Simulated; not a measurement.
# The substitutional impurity W_Al in AlN (P6_3mc) at charge −1

One charge state (−1) of a substitutional impurity in AlN (P6_3mc), run in a cell of 72 host atoms with 1 Al taken out and 1 W put in.

Program: an electronic-structure code. Level of theory: plane-wave PAW DFT, r2SCAN; relaxation and single points of a defect supercell at fixed charge in a uniform background. Results are calculated unless marked as measured.

### Step 1. The structure

The cell holds 72 atoms: 35 Al, 36 N and 1 W. Its edges and angles: a = 9.320 Å, b = 9.320 Å, c = 9.956 Å, α = 90.0°, β = 90.0°, γ = 120.0°. It derives from AlN (space group P6_3mc). Nearest the centre at fractional (0.444, 0.556, 0.500): W34 at 0.00 Å, N11 at 1.89 Å, N43 at 1.89 Å, N35 at 1.89 Å, N40 at 1.90 Å, Al9 at 3.07 Å, Al13 at 3.07 Å, Al41 at 3.07 Å. The cell carries charge −1.

As a file:

```xyz
72
Lattice="9.3196 0.0000 0.0000 -4.6598 8.0710 0.0000 0.0000 0.0000 9.9565" Properties=species:S:1:pos:R:3 pbc="T T T"
Al    1.5533    0.8968    2.4852
Al    0.0000    1.7936    4.9743
N     1.5533    0.8968    4.3848
N     0.0000    1.7936    1.8957
Al    1.5533    0.8968    7.4634
Al    0.0000    1.7936    9.9525
N     1.5533    0.8968    9.3631
N     0.0000    1.7936    6.8739
Al    0.0000    3.5871    2.4852
Al   -1.5533    4.4839    4.9743
N     0.0000    3.5871    4.3848
N    -1.5533    4.4839    1.8957
Al    0.0000    3.5871    7.4634
Al   -1.5533    4.4839    9.9525
N     0.0000    3.5871    9.3631
N    -1.5533    4.4839    6.8739
Al   -1.5533    6.2774    2.4852
Al   -3.1065    7.1742    4.9743
N    -1.5533    6.2774    4.3848
N    -3.1065    7.1742    1.8957
Al   -1.5533    6.2774    7.4634
Al   -3.1065    7.1742    9.9525
N    -1.5533    6.2774    9.3631
N    -3.1065    7.1742    6.8739
Al    4.6598    0.8968    2.4852
Al    3.1065    1.7936    4.9743
N     4.6598    0.8968    4.3848
N     3.1065    1.7936    1.8957
Al    4.6598    0.8968    7.4634
Al    3.1065    1.7936    9.9525
N     4.6598    0.8968    9.3631
N     3.1065    1.7936    6.8739
Al    3.1065    3.5871    2.4852
W     1.5533    4.4839    4.9743
N     3.1065    3.5871    4.3848
N     1.5533    4.4839    1.8957
Al    3.1065    3.5871    7.4634
Al    1.5533    4.4839    9.9525
N     3.1065    3.5871    9.3631
N     1.5533    4.4839    6.8739
Al    1.5533    6.2774    2.4852
Al    0.0000    7.1742    4.9743
N     1.5533    6.2774    4.3848
N     0.0000    7.1742    1.8957
Al    1.5533    6.2774    7.4634
Al    0.0000    7.1742    9.9525
N     1.5533    6.2774    9.3631
N     0.0000    7.1742    6.8739
Al    7.7663    0.8968    2.4852
Al    6.2130    1.7936    4.9743
N     7.7663    0.8968    4.3848
N     6.2130    1.7936    1.8957
Al    7.7663    0.8968    7.4634
Al    6.2130    1.7936    9.9525
N     7.7663    0.8968    9.3631
N     6.2130    1.7936    6.8739
Al    6.2130    3.5871    2.4852
Al    4.6598    4.4839    4.9743
N     6.2130    3.5871    4.3848
N     4.6598    4.4839    1.8957
Al    6.2130    3.5871    7.4634
Al    4.6598    4.4839    9.9525
N     6.2130    3.5871    9.3631
N     4.6598    4.4839    6.8739
Al    4.6598    6.2774    2.4852
Al    3.1065    7.1742    4.9743
N     4.6598    6.2774    4.3848
N     3.1065    7.1742    1.8957
Al    4.6598    6.2774    7.4634
Al    3.1065    7.1742    9.9525
N     4.6598    6.2774    9.3631
N     3.1065    7.1742    6.8739
```

Screening for the image-charge correction: ε∞ = (4.49, 4.49, 4.72), ε0 = (8.15, 8.15, 9.65), computed on the host (DFPT, PBEsol, on the r2SCAN cell), and a cell off the functional's own equilibrium shifts the ionic part.

The cell's shortest repeat is 9.3 Å.

### Step 2. Relaxing the atoms, r2SCAN

Each atom starts 0.05 Å or so off its site in a random direction: a symmetric start keeps its symmetry, and would miss off-centre moves and Jahn–Teller distortions. Forces are taken at one point at (¼, ¼, ¼). The cell holds 1 electron more than the neutral one, with a uniform background that keeps it neutral on the whole.

File qm1.relax/input.yaml:

```yaml
crystal:
  lattice:
    - [9.31956554, 9.0e-08, 0.0]
    - [-4.65978284, 8.07098046, 0.0]
    - [0.0, 0.0, 9.95647772]
  atoms:
    - { symbol: Al, position: [0.22222222, 0.11111111, 0.24960167] }
    - { symbol: Al, position: [0.11111111, 0.22222222, 0.49960167] }
    - { symbol: "N", position: [0.22222222, 0.11111111, 0.44039833] }
    - { symbol: "N", position: [0.11111111, 0.22222222, 0.19039833] }
    - { symbol: Al, position: [0.22222222, 0.11111111, 0.74960167] }
    - { symbol: Al, position: [0.11111111, 0.22222222, 0.99960167] }
    - { symbol: "N", position: [0.22222222, 0.11111111, 0.94039833] }
    - { symbol: "N", position: [0.11111111, 0.22222222, 0.69039833] }
    - { symbol: Al, position: [0.22222222, 0.44444444, 0.24960167] }
    - { symbol: Al, position: [0.11111111, 0.55555556, 0.49960167] }
    - { symbol: "N", position: [0.22222222, 0.44444444, 0.44039833] }
    - { symbol: "N", position: [0.11111111, 0.55555556, 0.19039833] }
    - { symbol: Al, position: [0.22222222, 0.44444444, 0.74960167] }
    - { symbol: Al, position: [0.11111111, 0.55555556, 0.99960167] }
    - { symbol: "N", position: [0.22222222, 0.44444444, 0.94039833] }
    - { symbol: "N", position: [0.11111111, 0.55555556, 0.69039833] }
    - { symbol: Al, position: [0.22222222, 0.77777778, 0.24960167] }
    - { symbol: Al, position: [0.11111111, 0.88888889, 0.49960167] }
    - { symbol: "N", position: [0.22222222, 0.77777778, 0.44039833] }
    - { symbol: "N", position: [0.11111111, 0.88888889, 0.19039833] }
    - { symbol: Al, position: [0.22222222, 0.77777778, 0.74960167] }
    - { symbol: Al, position: [0.11111111, 0.88888889, 0.99960167] }
    - { symbol: "N", position: [0.22222222, 0.77777778, 0.94039833] }
    - { symbol: "N", position: [0.11111111, 0.88888889, 0.69039833] }
    - { symbol: Al, position: [0.55555556, 0.11111111, 0.24960167] }
    - { symbol: Al, position: [0.44444444, 0.22222222, 0.49960167] }
    - { symbol: "N", position: [0.55555556, 0.11111111, 0.44039833] }
    - { symbol: "N", position: [0.44444444, 0.22222222, 0.19039833] }
    - { symbol: Al, position: [0.55555556, 0.11111111, 0.74960167] }
    - { symbol: Al, position: [0.44444444, 0.22222222, 0.99960167] }
    - { symbol: "N", position: [0.55555556, 0.11111111, 0.94039833] }
    - { symbol: "N", position: [0.44444444, 0.22222222, 0.69039833] }
    - { symbol: Al, position: [0.55555556, 0.44444444, 0.24960167] }
    - { symbol: W, position: [0.44444444, 0.55555556, 0.49960167] }
    - { symbol: "N", position: [0.55555556, 0.44444444, 0.44039833] }
    - { symbol: "N", position: [0.44444444, 0.55555556, 0.19039833] }
    - { symbol: Al, position: [0.55555556, 0.44444444, 0.74960167] }
    - { symbol: Al, position: [0.44444444, 0.55555556, 0.99960167] }
    - { symbol: "N", position: [0.55555556, 0.44444444, 0.94039833] }
    - { symbol: "N", position: [0.44444444, 0.55555556, 0.69039833] }
    - { symbol: Al, position: [0.55555556, 0.77777778, 0.24960167] }
    - { symbol: Al, position: [0.44444444, 0.88888889, 0.49960167] }
    - { symbol: "N", position: [0.55555556, 0.77777778, 0.44039833] }
    - { symbol: "N", position: [0.44444444, 0.88888889, 0.19039833] }
    - { symbol: Al, position: [0.55555556, 0.77777778, 0.74960167] }
    - { symbol: Al, position: [0.44444444, 0.88888889, 0.99960167] }
    - { symbol: "N", position: [0.55555556, 0.77777778, 0.94039833] }
    - { symbol: "N", position: [0.44444444, 0.88888889, 0.69039833] }
    - { symbol: Al, position: [0.88888889, 0.11111111, 0.24960167] }
    - { symbol: Al, position: [0.77777778, 0.22222222, 0.49960167] }
    - { symbol: "N", position: [0.88888889, 0.11111111, 0.44039833] }
    - { symbol: "N", position: [0.77777778, 0.22222222, 0.19039833] }
    - { symbol: Al, position: [0.88888889, 0.11111111, 0.74960167] }
    - { symbol: Al, position: [0.77777778, 0.22222222, 0.99960167] }
    - { symbol: "N", position: [0.88888889, 0.11111111, 0.94039833] }
    - { symbol: "N", position: [0.77777778, 0.22222222, 0.69039833] }
    - { symbol: Al, position: [0.88888889, 0.44444444, 0.24960167] }
    - { symbol: Al, position: [0.77777778, 0.55555556, 0.49960167] }
    - { symbol: "N", position: [0.88888889, 0.44444444, 0.44039833] }
    - { symbol: "N", position: [0.77777778, 0.55555556, 0.19039833] }
    - { symbol: Al, position: [0.88888889, 0.44444444, 0.74960167] }
    - { symbol: Al, position: [0.77777778, 0.55555556, 0.99960167] }
    - { symbol: "N", position: [0.88888889, 0.44444444, 0.94039833] }
    - { symbol: "N", position: [0.77777778, 0.55555556, 0.69039833] }
    - { symbol: Al, position: [0.88888889, 0.77777778, 0.24960167] }
    - { symbol: Al, position: [0.77777778, 0.88888889, 0.49960167] }
    - { symbol: "N", position: [0.88888889, 0.77777778, 0.44039833] }
    - { symbol: "N", position: [0.77777778, 0.88888889, 0.19039833] }
    - { symbol: Al, position: [0.88888889, 0.77777778, 0.74960167] }
    - { symbol: Al, position: [0.77777778, 0.88888889, 0.99960167] }
    - { symbol: "N", position: [0.88888889, 0.77777778, 0.94039833] }
    - { symbol: "N", position: [0.77777778, 0.88888889, 0.69039833] }
  host:
    repeats: [3, 3, 2]
    atoms:
      - { symbol: Al, position: [0.66666667, 0.33333333, 0.49920333] }
      - { symbol: Al, position: [0.33333333, 0.66666667, 0.99920333] }
      - { symbol: "N", position: [0.66666667, 0.33333333, 0.88079667] }
      - { symbol: "N", position: [0.33333333, 0.66666667, 0.38079667] }
total_charge: -1
basis:
  ecutwfc: 500
  xc_grid: 2
hamiltonian:
  xc: r2scan
  pseudopotentials: { kind: paw, paw: { folder: soft_1 } }
kpoints:
  mp_grid: { grid: [1, 1, 1], shift: [0.25, 0.25, 0.25] }
scf:
  occupations: { method: fixed }
  max_iter: 60
output:
  forces: true
  charged_corrections:
    epsilon: [4.49, 4.49, 4.72]
    static_epsilon: [8.15, 8.15, 9.65]
    defect_position: [0.444444, 0.555556, 0.499602]
relax:
  f_tol: 0.02
  max_steps: 80
  random_displacement: { amplitude: 0.05, seed: 3306 }
checkpoint:
  write: "../qm1.relax.run"
  compress: false
  write_wavefunctions: true
  write_every: 100000
```

Started as:

```
> dft run input.yaml --threads 8 --pin off --max-ram 15073MiB --backend cpu --events-out ev --progress --plain --runs-dir out
```

Numbers of over 12 decimals in the logs are rounded to 6 here.

What it wrote:

```text
[... repeated set-up lines and file paths are left out, and long positions are rounded to six places ...]
Engine: dft, aarch64-unknown-linux-gnu
Pseudopotentials: kind: paw
Pseudopotential: Al, paw, valence charge 3, recommended cutoff 500 eV (meta_gga), soft_1/Al.paw
Pseudopotential: N, paw, valence charge 5, recommended cutoff 500 eV (meta_gga), soft_1/N.paw
Pseudopotential: W, paw, valence charge 14, recommended cutoff 500 eV (meta_gga), soft_1/W.paw
Functional definition: r2SCAN
  parameter k0 = 0.174
  parameter k1 = 0.065
  parameter a1 = 4.9479
  exchange = r2scan_x(k0 = k0, k1 = k1, a1 = a1)
  correlation = r2scan_c
Crystal: 72 atoms, lattice volume = 748.907 Å³
Basis set: ecut = 500 eV, 18913 PW (Γ), exchange–correlation on 144×144×150 points (8 copies of the dense FFT grid, shifted against one another)
Bands: 222, of which v1, the nominal top of the filled ones, is band 150 counted from 1 (149 counted from 0)
Symmetry: 1 space group operations
k-points: 1
Non-local potential: Al, projectors of the file, l = 0: 2, l = 1: 2, l = 2: 1
Non-local potential: N, projectors of the file, l = 0: 2, l = 1: 2, l = 2: 1
Non-local potential: W, projectors of the file, l = 0: 3, l = 1: 2, l = 2: 2, l = 3: 1
PAW form: soft (Blöchl's): semilocal exchange-correlation on the pseudo side does not see the compensation charge
PAW frozen core: Al, regenerated for the run's functional (the file was generated under x = pbe(κ = 0.804, μ = 0.219515), c = pbe(β = 0.066725))
PAW frozen core: N, regenerated for the run's functional (the file was generated under x = pbe(κ = 0.804, μ = 0.219515), c = pbe(β = 0.066725))
PAW frozen core: W, regenerated for the run's functional (the file was generated under x = pbe(κ = 0.804, μ = 0.219515), c = pbe(β = 0.066725))
PAW one-centre angular grid: Al, 302 points (default); XC on 160 Gauss nodes
PAW one-centre angular grid: N, 302 points (default); XC on 160 Gauss nodes
PAW one-centre angular grid: W, 590 points (default); XC on 160 Gauss nodes
Initial density: superposition of atomic densities (chi_scale 0.1, normalization cell, long waves kept (reshape's long-wave potential 0.03 eV rms))
Initial wavefunctions: pseudopotential atomic-orbital guess
Functional: x = r2scan, c = r2scan; τ floored in thin density (d = 2e-4 eV/Å³)
SCF iter   1: F=—  HF=-43295.014391 eV  |F-HF|=—  |Δ(HF+E_count)|=         —  Δρ=1.31e-1  dr2=1.58e2  dr2_τ=1.93e1  ethr=3.10e-3  ⟨swp⟩=5.0  Hψ=835  notcnv=0  defer=68
preconditioner: auto → Resta (q_TF=auto, 2.342 Å⁻¹)  ε∞=3.4  [insulator: Δε(μ)=0.152 eV  Ē_g=15.011 eV  n_scr=162 (ndim 8)  ℏωp=23.2 eV  f_vac=0.000  ε∞_Penn≈3.4]
SCF iter   2: F=—  HF=-43257.462864 eV  |F-HF|=—  |Δ(HF+E_count)|=    3.76e1  Δρ=4.69e-2  dr2=1.13e1  dr2_τ=3.51e0  ethr=3.10e-3  ⟨swp⟩=4.0  Hψ=540  notcnv=0  defer=65
SCF iter   3: F=—  HF=-43261.103738 eV  |F-HF|=—  |Δ(HF+E_count)|=    3.64e0  Δρ=2.36e-2  dr2=2.84e0  dr2_τ=1.69e-1  ethr=3.10e-3  ⟨swp⟩=3.0  Hψ=324  notcnv=0  defer=69
SCF iter   4: F=—  HF=-43261.827324 eV  |F-HF|=—  |Δ(HF+E_count)|=   7.24e-1  Δρ=1.19e-2  dr2=2.78e0  dr2_τ=2.58e-1  ethr=9.47e-4  ⟨swp⟩=4.0  Hψ=318  notcnv=0  defer=70
SCF iter   5: F=—  HF=-43261.415823 eV  |F-HF|=—  |Δ(HF+E_count)|=   4.12e-1  Δρ=3.05e-3  dr2=8.61e-2  dr2_τ=4.79e-3  ethr=9.27e-4  ⟨swp⟩=3.0  Hψ=237  notcnv=0  defer=70
SCF iter   6: F=—  HF=-43261.412203 eV  |F-HF|=—  |Δ(HF+E_count)|=   3.62e-3  Δρ=1.19e-3  dr2=1.36e-2  dr2_τ=1.13e-3  ethr=2.87e-5  ⟨swp⟩=3.0  Hψ=382  notcnv=0  defer=70
SCF iter   7: F=—  HF=-43261.412415 eV  |F-HF|=—  |Δ(HF+E_count)|=   2.12e-4  Δρ=4.94e-4  dr2=2.00e-3  dr2_τ=2.44e-4  ethr=4.55e-6  ⟨swp⟩=2.0  Hψ=242  notcnv=0  defer=70
SCF iter   8: F=—  HF=-43261.411834 eV  |F-HF|=—  |Δ(HF+E_count)|=   5.81e-4  Δρ=2.07e-4  dr2=2.82e-4  dr2_τ=1.81e-5  ethr=6.67e-7  ⟨swp⟩=2.0  Hψ=280  notcnv=0  defer=70
SCF iter   9: F=—  HF=-43261.411863 eV  |F-HF|=—  |Δ(HF+E_count)|=   2.81e-5  Δρ=1.01e-4  dr2=6.22e-5  dr2_τ=4.35e-6  ethr=9.40e-8  ⟨swp⟩=2.0  Hψ=309  notcnv=0  defer=70
SCF iter  10: F=—  HF=-43261.411874 eV  |F-HF|=—  |Δ(HF+E_count)|=   1.18e-5  Δρ=7.61e-5  dr2=3.47e-5  dr2_τ=2.80e-6  ethr=2.07e-8  ⟨swp⟩=2.0  Hψ=307  notcnv=0  defer=70
SCF iter  11: F=—  HF=-43261.411884 eV  |F-HF|=—  |Δ(HF+E_count)|=   9.67e-6  Δρ=5.01e-5  dr2=1.87e-5  dr2_τ=1.63e-6  ethr=1.16e-8  ⟨swp⟩=3.0  Hψ=310  notcnv=0  defer=70
SCF iter  12: F=-43261.411883 eV  HF=-43261.411886 eV  |F-HF|=2.36e-6  |Δ(HF+E_count)|=   1.59e-6  Δρ=1.69e-5  dr2=3.19e-6  dr2_τ=1.87e-7  ethr=3.33e-9  ⟨swp⟩=2.0  Hψ=684  notcnv=0
SCF 1 converged in 12 iterations: F = -43261.411883 eV  dr2 = 3.19e-6
  greatest PAW one-centre occupation: 1.000 electrons in one spin orbital (limit 2), on the W atom at site 33 (counted from 0), in its partial waves of l = 0
relax step   1: F+E_penalty+E_count = -43261.41188320 eV  Δ(F+E_penalty+E_count) = +0.000e0 eV  max|allowed force component| = 6.114e0 eV/Å  Δτ_max = 0.0000 Å  (12 SCF iters, dr2 threshold 1.00e-5 eV, accepted)
[...]
relax step   2: F+E_penalty+E_count = -43264.15517418 eV  Δ(F+E_penalty+E_count) = -2.743e0 eV  max|allowed force component| = 3.026e0 eV/Å  Δτ_max = 0.1305 Å  (7 SCF iters, dr2 threshold 1.00e-4 eV, accepted)
[...]
relax step  15: F+E_penalty+E_count = -43265.40021667 eV  Δ(F+E_penalty+E_count) = +1.752e-1 eV  max|allowed force component| = 2.494e0 eV/Å  Δτ_max = 0.1658 Å  (7 SCF iters, dr2 threshold 1.87e-5 eV, rejected (line search))
relax step  16: F+E_penalty+E_count = -43265.60634596 eV  Δ(F+E_penalty+E_count) = -3.094e-2 eV  max|allowed force component| = 1.154e-1 eV/Å  Δτ_max = 0.0610 Å  (9 SCF iters, accepted)
relax step  17: F+E_penalty+E_count = -43265.61160438 eV  Δ(F+E_penalty+E_count) = -5.258e-3 eV  max|allowed force component| = 1.767e-1 eV/Å  Δτ_max = 0.0417 Å  (6 SCF iters, dr2 threshold 4.04e-6 eV, accepted)
relax step  18: F+E_penalty+E_count = -43265.61458766 eV  Δ(F+E_penalty+E_count) = -2.983e-3 eV  max|allowed force component| = 3.404e-2 eV/Å  Δτ_max = 0.0132 Å  (5 SCF iters, dr2 threshold 9.48e-6 eV, accepted)
[...]
relax step  19: F+E_penalty+E_count = -43265.61486638 eV  Δ(F+E_penalty+E_count) = -2.787e-4 eV  max|allowed force component| = 1.101e-2 eV/Å  Δτ_max = 0.0039 Å  (6 SCF iters, accepted)
NSCF: frozen V_eff on 1 k-points
the band table was solved once a step of the walk had ended and its energy, with any forces and stress, was formed, with the checks that follow a solve (1191 applications of the Hamiltonian). They found nothing against the state; [...]
iter 1 solved again at ethr=1.25e-11 eV; its pass at ethr=3.10e-3 eV (dr2=3.75e-8 eV) is discarded
SCF iter   1: F=—  HF=-43265.614866 eV  |F-HF|=—  |Δ(HF+E_count)|=         —  Δρ=2.34e-6  dr2=3.73e-8  dr2_τ=6.09e-9  ethr=1.25e-11  ⟨swp⟩=1.0  Hψ=619  notcnv=0
SCF iter   2: F=-43265.614866 eV  HF=-43265.614866 eV  |F-HF|=3.42e-9  |Δ(HF+E_count)|=  3.20e-10  Δρ=9.52e-7  dr2=5.23e-9  dr2_τ=8.71e-10  ethr=1.24e-11  ⟨swp⟩=3.0  Hψ=525  notcnv=0
SCF 20 converged in 2 iterations: F = -43265.614866 eV  dr2 = 5.23e-9
NSCF: frozen V_eff on 1 k-points
the band table was solved once a step of the walk had ended and its energy, with any forces and stress, was formed, with the checks that follow a solve (796 applications of the Hamiltonian). They found nothing against the state; [...]
SCF converged after 2 iterations
Free energy (F): -43265.614866 eV
Harris-Foulkes:  -43265.614866 eV  (|F-HF|=3.42e-9)
Internal energy: -43265.614866 eV  (E = F + TS)
E sigma→0 (E₀):  -43265.614866 eV
Fermi energy:    10.647082 eV
--- Per-component energies (eV) ---
  E_band       = 222.385583
  E_kinetic    = 6105.744780
  E_local      = -9028.293152  (includes V_loc(G=0)·N_el)
  E_nonlocal   = 1542.085559
  E_hartree    = 3449.995120
  E_xc         = -3693.011627
  E_vxc        = -4480.883169  (∫ρ·V_xc dr)
  E_paw        = -29914.955691  (= ΣΔE_a)
  E_vpaw       = -1055.416798  (= ΣTr[D̂ρ^β])
  E_aug_tail   = 0.000469  (compensation charges beyond the density's cutoff)
  E_vtau       = 239.157868  (kinetic-family band-sum trace: ∫τ·v_τ [+ j·A + Jᵃ·Aᵃ] dr)
  E_ewald      = -11723.424054
  E_core_change = -3.756270  (= ΣΔE_core)
  E_smearing   = -0.000000  (= −TS)
  E_closure    = -0.000000  (closes the sum)
  E_deformation_potential = -17.553064  (in the stress; not in F)
  Σ components = -43265.614866   (vs F -43265.614866, Δ=0.00e0)
--- Forces (eV/Å), atoms counted from 1 ---
  atom   1  Al     0.00099037    -0.00238027    -0.00040089
  atom   2  Al    -0.00195434     0.00288331    -0.00191594
  [... 6 atoms left out ...]
  atom   9  Al    -0.00064543     0.00364218     0.00377790
  [... 1 atom left out ...]
  atom  11  N     -0.00517491    -0.00655234    -0.00500857
  [... 1 atom left out ...]
  atom  13  Al    -0.00087378     0.00455587    -0.00005812
  [... 20 atoms left out ...]
  atom  34  W     -0.00007599     0.01039183    -0.00464597
  atom  35  N     -0.00674359     0.00392152     0.00827714
  [... 1 atom left out ...]
  atom  37  Al     0.00055059    -0.00001797     0.00622330
  [... 2 atoms left out ...]
  atom  40  N     -0.00452336    -0.00267394    -0.00038095
  atom  41  Al    -0.00339341    -0.00162203     0.00448762
  [... 1 atom left out ...]
  atom  43  N      0.00057221     0.00428680    -0.00294398
  [... 1 atom left out ...]
  atom  45  Al    -0.00655546     0.00108806    -0.00399219
  [... 27 atoms left out ...]
  max |Σ_I F_I| component: 1.31e-3 eV/Å
--- Charged-cell corrections in eV (Makov–Payne, q = -1.000 e, ε = [8.150, 8.150, 9.650]) ---
  F (periodic)     = -43265.614866  (uncorrected; the corrections below are reported, never added to it)
  E_corr1          = +0.262777  (monopole, q²α_M/2ε̄L, of the cell on which ε is isotropic)
  F Makov-Payne    = -43265.352089  (F + E_corr1; no measured alignment; for a localised charge, not one spread in a band: unchecked)
  no potential alignment in this run, which stands beside a crystal: run the host's input off dft write-host-input, and read the two finished runs by dft place-levels (neither reads a slab, a wire or a sheet, whose cell leaves a vacuum)
--- Band table (eV) ---
  k-point 0: bands = ["-65.4296", "-29.7543", "-29.2051", "-28.5907", [... 214 left out ...] "18.1124", "18.2010", "18.2605", "18.3469"]
--- Relaxed structure (19 steps of the walk, 17 accepted, 0 SCFs on fresh bases) ---
  F+E_penalty+E_count = -43265.61486638 eV   max|allowed force component| = 1.101e-2 eV/Å
  atoms:
    - { symbol: Al, position: [0.222781, 0.110096, 0.249415] }
    - { symbol: Al, position: [0.110518, 0.218147, 0.496853] }
    [... 6 atoms left out ...]
    - { symbol: Al, position: [0.223743, 0.441610, 0.244883] }
    [... 1 atom left out ...]
    - { symbol: N, position: [0.211571, 0.430192, 0.431205] }
    [... 1 atom left out ...]
    - { symbol: Al, position: [0.209502, 0.441731, 0.757031] }
    [... 20 atoms left out ...]
    - { symbol: W, position: [0.431570, 0.572326, 0.534835] }
    - { symbol: N, position: [0.559324, 0.441527, 0.429603] }
    [... 1 atom left out ...]
    - { symbol: Al, position: [0.557243, 0.442509, 0.752251] }
    [... 2 atoms left out ...]
    - { symbol: N, position: [0.441180, 0.555545, 0.724522] }
    - { symbol: Al, position: [0.559092, 0.776902, 0.243327] }
    [... 1 atom left out ...]
    - { symbol: N, position: [0.571962, 0.789875, 0.428713] }
    [... 1 atom left out ...]
    - { symbol: Al, position: [0.555658, 0.788698, 0.755319] }
    [... 27 atoms left out ...]
```

Wall time 2.4 min (8 threads of Arm Neoverse V1, shared host); peak memory 1.7 GiB.

[end of part 1 of 2]

[Logs are printed without paths, hosts, clocks, repeated set-up lines and the standing remarks that a program may print on its own settings, such as how far it seeks lower states.]

[Hosts, paths, dates, database ids (printed as entryN), source tags and the programs' standing remarks are cut or masked in the printed files.]

[A defect's name tells the site on which it was built; relaxed atoms can leave that site.]

[For some hosts the program warned that the k-mesh of the response run may be too coarse for force constants and the static dielectric constant; such warnings are not shown here.]
